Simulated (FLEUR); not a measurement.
Entries from a set of simulations; values are calculated unless marked as measured.

```
! title: Magnetic state of EuZn2As2 from several starts
! method: PBE with U = 6 eV on Eu f; all-electron FLAPW, Dirac cores, scalar-relativistic bands (and 1 further level or step)
! program: FLEUR MaX-R8.1
! settings of one run: kmax 3.6 1/bohr, gmax 10.8 1/bohr, muffin tin radii Eu: 2.8, Zn: 2.33, As: 2.33 bohr, lmax Eu: [10, 8], Zn: [8, 6], As: [8, 6], hist occupations, smearing width 0.15 eV, mixer Anderson, mixing 0.05, max iterations 120, stop 0.0001 me/bohr³, collinear spin, 10×10×6 k-mesh, double counting FLL, mesh matched on, seeded occupations whole cubic f orbitals, Hund's first rule, starting moments 7 0 0 0 0 μB
! cost: 3 runs, 43 min in all on 4 MPI ranks of Arm Neoverse V1, shared host (the runs of this entry)
! notes: The run is spin-polarised, with a total moment of 7.00 μB a cell. Only 2 starts were tried; other patterns of signs, canted and longer-period orders were not.
! lowest state found: ferromagnetic (initial ferro +)
! largest site spin moment: 6.96 μB
! next finished state: antiferromagnetic, 2.06 meV a seeded atom higher
! orbital moment on the atom of largest spin, along its spin (spin–orbit run): -0.0129 μB
! spin plus orbital moment: Eu 6.94 μB
CELL_PARAMETERS angstrom
4.20701 0.00000 0.00000
-2.10350 3.64337 0.00000
0.00000 0.00000 7.08760
ATOMIC_POSITIONS crystal
Eu 0.00000 0.00000 0.00000
Zn 0.66667 0.33333 0.36751
Zn 0.33333 0.66667 0.63249
As 0.66667 0.33333 0.73305
As 0.33333 0.66667 0.26695
```

[Logs and program files are shortened in this print: banners, set-up blocks, solver, clock and traceback lines can be left out without a mark of their own.]

[Logs are printed without paths, hosts, clocks, repeated set-up lines and the standing remarks that a program may print on its own settings, such as how far it seeks lower states.]

[Hosts, paths, dates, database ids (printed as entryN), source tags and the programs' standing remarks are cut or masked in the printed files.]

[Where a cell is said to come from a database of computed structures, the database is the Materials Project.]
